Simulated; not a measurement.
Entries from a set of simulations; values are calculated unless marked as measured.

## H_i (bond centre, by N) in AlGaN2 from one Python script

The cell holds 73 atoms: 18 Al, 18 Ga, 36 N and 1 H. Its edges and angles: a = 9.440 Å, b = 9.440 Å, c = 10.193 Å, α = 90.0°, β = 90.0°, γ = 120.0°. It derives from AlGaN2 (space group P3m1). Nearest the centre at fractional (0.611, 0.389, 0.528): H73 at 0.00 Å, Al57 at 0.95 Å, N39 at 0.95 Å, N60 at 2.36 Å, Al33 at 2.42 Å, Al65 at 2.42 Å, N63 at 2.42 Å, N31 at 2.42 Å.

```
method            : plane-wave PAW DFT, PBEsol; Python script: charge states of a defect supercell, host, and levels with image-charge correction and alignment
program           : unnamed code
settings          : 1x1x1 shifted 0.25 0.25 0.25 k-mesh, twin task dl-b59f2d79230bc95a
cost              : 1 run, 19 min in all on 4 threads of Arm Neoverse V1, shared host (the runs of this entry)
notes             : Only the listed charges were run, so further levels can’t show. What this leaves open: one k-point off the zone centre stands for the whole zone; PBEsol makes the gap too small and tends to spread out bound carriers; where a gas molecule sets a chemical potential or the host’s formation energy, its binding is uncorrected.
gap of the host   : 2.83 eV
level (plus 1/0)  : 3.67 eV from the valence top, at or inside a band
level (0/minus 1) : 0.35 eV from the valence top
```

Between neighbouring charges the script places (0/−1) at 0.35 eV above the valence top, in a gap of 2.83 eV. (+1/0) falls at or inside a band, where the carrier may not be bound to the defect.

[Logs are printed without paths, hosts, clocks, repeated set-up lines and the standing remarks that a program may print on its own settings, such as how far it seeks lower states.]

[Hosts, paths, dates, database ids (printed as entryN), source tags and the programs' standing remarks are cut or masked in the printed files.]
